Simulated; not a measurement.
# AlP: second-harmonic generation and kin

Aim: the second-order susceptibility of AlP, which has no centre of inversion. The cell comes from an older database entry, whose edges can differ from later determinations, mostly by under a per cent.

Calculated with an electronic-structure code; DFT, PBE, plane-wave PAW, default files, scalar-relativistic, independent-particle optical response without local fields.

The database entry behind the starting cell differs from later determinations by our own check (0.1 to 0.3 % short, probably kX units), so it need not match the best structure at ambient conditions.

### Step 1. Set-up

The structure is cubic, space group F-43m (No. 216). The conventional cell has a = 5.451 Å, b = 5.451 Å, c = 5.451 Å, α = 90.00°, β = 90.00°, γ = 90.00°. Nearest to P lie 4 Al at 2.36 Å. Nearest to Al lie 4 P at 2.36 Å. Farther neighbours are not listed.

### Step 2. Ground state and bands

First the ground state: is it a metal or has it a gap?

This step: DFT, PBE, plane-wave PAW, default files, scalar-relativistic, ground state.

The input, input.yaml:

```yaml
crystal:
  lattice:
    - [0.0, 2.7255, 2.7255]
    - [2.7255, 0.0, 2.7255]
    - [2.7255, 2.7255, 0.0]
  atoms:
    - { symbol: P, position: [0.75, 0.75, 0.75] }
    - { symbol: Al, position: [0.0, 0.0, 0.0] }
kpoints:
  mp_grid: { grid: [7, 7, 7] }
  band_path:
    path:
      - [[0.0, 0.0, 0.0], [0.5, 0.0, 0.5], [0.5, 0.25, 0.75], [0.375, 0.375, 0.75], [0.0, 0.0, 0.0], [0.5, 0.5, 0.5], [0.625, 0.25, 0.625], [0.5, 0.25, 0.75], [0.5, 0.5, 0.5], [0.375, 0.375, 0.75]]
      - [[0.625, 0.25, 0.625], [0.5, 0.0, 0.5]]
    npoints: 7
scf:
  occupations: { method: fermi_dirac, width: 0.05 }
  n_extra_bands: 6
hamiltonian:
  xc: pbe
  pseudopotentials: { kind: paw }
output:
  forces: true
  stress: true
  populations: true
  write_bands: true
```

The run is started by

```
dft run input.yaml --threads 2 --pin off --max-ram 5120MiB --backend cpu --events-out ev --progress --plain --runs-dir out
```

Numbers of over 12 decimals in the logs are rounded to 6 here.

Output:

```text
[...]
Crystal: 2 atoms, lattice volume = 40.492 Å³
Basis set: ecut = 420 eV, 749 PW (Γ), exchange–correlation on 54×54×54 points (8 copies of the dense FFT grid, shifted against one another)
Bands: 10, of which v1, the nominal top of the filled ones, is band 4 counted from 1 (3 counted from 0)
[...]
Space group: F-43m (ITA 216), of the structure as read, at distance tolerance 3.4e-5 Å
k-points: 20 of 343 (time reversal used)
[...]
preconditioner: auto → none  [insulator: Δε(μ)=1.686 eV  Ē_g=11.510 eV  σ=0.050 eV  W_gap=1.00  n_scr=8 (ndim 8)  ℏωp=16.5 eV  f_vac=0.000  D(μ)=0.00/eV (n_scr^D=0)  ε∞_Penn≈3.1]
[...]
SCF 1 converged in 6 iterations: F = -1294.430775 eV  dr2 = 2.14e-9
[...]
SCF converged after 6 iterations
Free energy (F): -1294.430775 eV
[...]
Fermi energy:    5.931066 eV
[...]
```

The job ended after 1.4 s (2 threads of Arm Neoverse V1, shared host; peak memory 0.27 GiB).

Numbers from this step:

- free energy: -1294.4308 eV
- Fermi energy: 5.931 eV
- gap by band count: 1.700 eV
- electrons: 8
- symmetry operations: 24
- pressure: 2.751 GPa
- volume: 40.49 Å³
- gap on the path: 1.571 eV
- least direct gap on the path: 3.350 eV

There is a gap, 1.57 eV on the path. The cell is left with a pressure of 2.8 GPa, as it stands unrelaxed at this level.

### Step 3. Spectrum

The spectrum is a sum over vertical transitions between filled and empty bands at the fixed density, so many empty bands are needed.

This step: DFT, PBE, plane-wave PAW, default files, scalar-relativistic, independent-particle optical response without local fields.

input.yaml, the sections that differ from step 2:

```yaml
kpoints:
  mp_grid: { grid: [7, 7, 7] }
scf:
  occupations: { method: fixed }
output:
  optics:
    e_range: [0, 30]
    de: 0.05
    sigma: 0.2
    nscf_kmesh: { grid: [10, 10, 10] }
    bands: auto
# crystal, hamiltonian: as in step 2
```

Output:

```text
[...]
Crystal: 2 atoms, lattice volume = 40.492 Å³
Basis set: ecut = 420 eV, 749 PW (Γ)
Bands: 8, of which v1, the nominal top of the filled ones, is band 4 counted from 1 (3 counted from 0)
Symmetry: 24 space group operations
[...]
k-points: 20 of 343 (time reversal used)
[...]
SCF iter   1: F=—  HF=-1294.430884 eV  |F-HF|=—  |Δ(HF+E_count)|=         —  Δρ=1.16e-3  dr2=8.75e-4  ethr=1.77e-3  ⟨swp⟩=5.2  Hψ=1171  notcnv=0  defer=35
[...]
SCF iter   7: F=-1294.430770 eV  HF=-1294.430770 eV  |F-HF|=2.50e-12  |Δ(HF+E_count)|=  6.18e-11  Δρ=9.31e-8  dr2=4.69e-12  ethr=1.00e-12  ⟨swp⟩=5.2  Hψ=1114  notcnv=0
SCF 1 converged in 7 iterations: F = -1294.430770 eV  dr2 = 4.69e-12
[...]
NSCF: frozen V_eff on 47 k-points
[...]
output.optics: what the bands over the 24 summed would add to eps1, eps2 and the energy-loss function is held between a lower and an upper bound (7 Lanczos steps). eps1, eps2 and their loss function (loss_summed_bands) are given on every row as the summed bands alone make them. Along an axis, on a row where the two bounds hold the loss function to about 1 % of the greater of itself and 0.5 % of |1/eps|, its cell (loss_completed) is given, with the completed eps1 and eps2 that it is formed of (a cell that is left empty reads nan in the table and null in the record). The two bounds hold it so along every axis on 528 of the 550 rows up to 27.450 eV; [rest of the remark cut]
SCF converged after 7 iterations
Free energy (F): -1294.430770 eV
[...]
Internal energy: -1294.430770 eV  (E = F + TS)
E sigma→0 (E₀):  -1294.430770 eV
Fermi energy:    5.093856 eV
[...]
--- Band table (eV; the first three rows and the last of 20) ---
[...]
```

Elapsed: 10 s, on 2 threads; peak memory 0.4 GiB.

Reading the cycles: dr2 is the Hartree energy of the density residual (eV), the measure of convergence; HF is the Harris–Foulkes estimate of the energy, which meets the free energy F at convergence.

This step gave:

* electronic dielectric constant ε∞, mean over x, y and z (by symmetry where fewer were run): 8.709
* absorption onset, first axis (α over 10⁴ cm⁻¹, or the direct gap if that lies higher): 3.350 eV
* main peak of Im epsilon, first axis: 4.515 eV
* centre of weight of the strongest loss peak in the window: 17.03 eV
* photocurrent from vertical transitions in a film 500 nm thick on a perfect mirror (two passes), AM1.5G, no front reflection, all carriers collected: 0.6742 mA/cm²
* least direct gap on the mesh: 3.350 eV
* bands summed: 24
* spectra valid up to: 27.48 eV
* program's estimate of the k-sum error in Im epsilon: 0.09 %
* electrons in the f-sum: 7.071

The Im ε, any direction has structure finer than the step of the table below, so its rows give means over 1 eV, whole bins alone (the curve runs from 0 to 26.4 eV). Peaks (eV: height): 4.5: 35.5.

The Im ε, any direction by photon energy; means over each step:

```csv
photon energy (eV),"Im ε, any direction"
2,0
3,0.146
4,17.6
5,20.6
6,11.0
7,5.26
8,3.14
9,2.02
10,1.25
11,0.745
12,0.507
13,0.367
14,0.267
15,0.250
16,0.199
17,0.145
18,0.106
19,0.0731
20,0.0591
21,0.0548
22,0.0493
23,0.0357
24,0.0299
25,0.0281
```

### Step 4. Second-order susceptibility

Perturbation theory gives the static χ(2) as a third derivative of the energy, with local fields and without empty bands; it vanishes with a centre of inversion.

This step: DFT, PBE, plane-wave PAW, default files, scalar-relativistic, static second-order response by perturbation theory.

input.yaml, the sections that differ from step 3:

```yaml
dielectric:
  raman: true
# crystal, kpoints, scf, hamiltonian: as in step 3
# output: removed
```

Output:

```text
[...]
Crystal: 2 atoms, lattice volume = 40.492 Å³
Basis set: ecut = 420 eV, 749 PW (Γ), exchange–correlation on 54×54×54 points (8 copies of the dense FFT grid, shifted against one another)
Bands: 8, of which v1, the nominal top of the filled ones, is band 4 counted from 1 (3 counted from 0)
[...]
k-points: 64 of 343 (irreducible under 4 space group operations, time reversal used)
[...]
SCF 1 converged in 7 iterations: F = -1294.430775 eV  dr2 = 6.96e-12
[...]
DFPT response loops at Γ: preconditioner auto → none (the input reference at scf.mixing.eps_inf says where Resta's filter doesn't serve); β = 0.50; Broyden in place of MSR1
[...]
Bands: 5, of which v1, the nominal top of the filled ones, is band 4 counted from 1 (3 counted from 0)
k-points: 110
[...]
SCF 1 converged in 5 iterations: F = -1294.430937 eV  dr2 = 3.02e-12
[...]
SCF converged after 7 iterations
Free energy (F): -1294.430775 eV
[...]
Fermi energy:    5.093891 eV
[...]
ε∞ (high-frequency dielectric tensor):
[...]
solved inside a basis spanned on kpoints, on 10×10×10 k-points transformed towards the longest dipole: ε∞ is read to err by 3.0e-2, Z* by 1.4e-2 e (field_mesh: kpoints solves on kpoints); Z* is corrected for what the basis lacks
[...]
```

Run time: 92 s. Hardware: 2 threads; peak memory 0.6 GiB; 3 min of CPU time.

Read-outs, printed or worked out from the files:

* largest chi(2) component at low energy: 40.70 pm/V

Static second-order susceptibility; symmetry ties some of these components together. Chi2, by row:

```csv
component,χ(2) (pm/V),d (pm/V)
xyz,-40.7,-20.35
```

### Step 5. Results

| Quantity | Value |
| --- | --- |
| gap on the path | 1.57 eV |
| least direct gap on the path | 3.35 eV |
| electronic dielectric constant ε∞, mean over x, y and z (by symmetry where fewer were run) (independent particles) | 8.71 |
| absorption onset, first axis (α over 10⁴ cm⁻¹, or the direct gap if that lies higher) | 3.35 eV |
| main peak of Im epsilon, first axis | 4.52 eV |
| centre of weight of the strongest loss peak in the window, first axis | 17.0 eV |
| photocurrent from vertical transitions in a film 500 nm thick on a perfect mirror (two passes), AM1.5G, no front reflection, all carriers collected | 0.674 mA/cm² |
| largest chi(2) component at low energy (second-order susceptibility) | 40.7 pm/V |

In words: The largest component at low energy is 40.7 pm/V. In the base spectrum excitons and phonon-assisted transitions are missing, and so are local fields; PBE gaps are as a rule too small, which pulls the onset down and ε∞ up. In the base run ε includes the program's bounded estimate of what the bands above those summed add.

[Logs are printed without paths, hosts, clocks, repeated set-up lines and the standing remarks that a program may print on its own settings, such as how far it seeks lower states.]

[Hosts, paths, dates, database ids (printed as entryN), source tags and the programs' standing remarks are cut or masked in the printed files.]
